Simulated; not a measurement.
In doubt: masses and optical values from hybrid runs of this build are listed as unsure (in some of the runs), which bears on the screening that GW takes from such a start.

System: Te2Mo (P6_3/mmc).

Symmetry: P6_3/mmc, No. 194, hexagonal system. The conventional cell has a = 3.518 Å, b = 3.518 Å, c = 13.974 Å, α = 90.00°, β = 90.00°, γ = 120.00°. Nearest to Te lie 3 Mo at 2.72 Å. Mo has 6 Te at 2.72 Å nearest. Farther neighbours and most contacts between anions are not listed.

```yaml
crystal:
  lattice:
    - [3.51820, 0.00000, 0.00000]
    - [-1.75910, 3.04685, 0.00000]
    - [0.00000, 0.00000, 13.97360]
  atoms:
    - { symbol: Te, position: [0.33333, 0.66667, 0.62100] }
    - { symbol: Te, position: [0.66667, 0.33333, 0.12100] }
    - { symbol: Te, position: [0.33333, 0.66667, 0.87900] }
    - { symbol: Te, position: [0.66667, 0.33333, 0.37900] }
    - { symbol: Mo, position: [0.33333, 0.66667, 0.25000] }
    - { symbol: Mo, position: [0.66667, 0.33333, 0.75000] }
```

The cell and positions come from the Crystallography Open Database and are kept as given unless a step says otherwise. Spin-orbit coupling is left out unless a run names it. PAW set soft_2, made with PBE.

Gaps computed with an electronic-structure code without a self-energy: HSE06 1.11 eV, PBE0 1.75 eV and LDA 0.68 eV.

**Question.** Estimate the G0W0@HSE06 gap with 6×6×2 mesh, 1035 empty bands, screening to 210 eV, default PAW files.

About 1.19 eV: on its mesh the run moves the gap from 1.24 eV by −0.05 eV. Among the scalar-relativistic levels given, HSE06 is nearest (−0.08 eV). Bands and cutoff are finite, so the gap is not at the basis limit. The miss can reach some tenths of an eV and take either sign; the mesh is an error of its own. The many-body steps are scalar-relativistic: spin-orbit coupling is not in them.

Measured cost of this study's runs, whether or not they are used above (Te2Mo, 6 atoms, cutoff 420 eV), all on 1 × NVIDIA H100 80GB HBM3 (shared by up to 6 runs) with 3 threads of AMD EPYC 7R13 (Zen 3), shared host:

| run | level | k-mesh | empty bands | screening cutoff | frequencies | wall time |
| --- | --- | --- | --- | --- | --- | --- |
| SCF and bands | HSE06 | 6×6×2 | – | – | – | 36 s |
| G0W0 | HSE06 | 6×6×2 | 1035 | 210 eV | contour deformation | 5 min |
| SCF and bands | PBE0 | 6×6×2 | – | – | – | 31 s |
| SCF and bands | LDA | 12×12×2 | – | – | – | 8.7 s |

[Paths, hosts, dates, memory and timing lines, banners, echoed tables and standing remarks are left out of the program output.]

[Logs are printed without paths, hosts, clocks, repeated set-up lines and the standing remarks that a program may print on its own settings, such as how far it seeks lower states.]

[Runs of the session that timed out or met a known fault of the program may be left out.]

[Cells called generated may have been cut or substituted from an entry of the Crystallography Open Database or the Materials Project.]

[Hosts, paths, dates, database ids (printed as entryN), source tags and the programs' standing remarks are cut or masked in the printed files.]
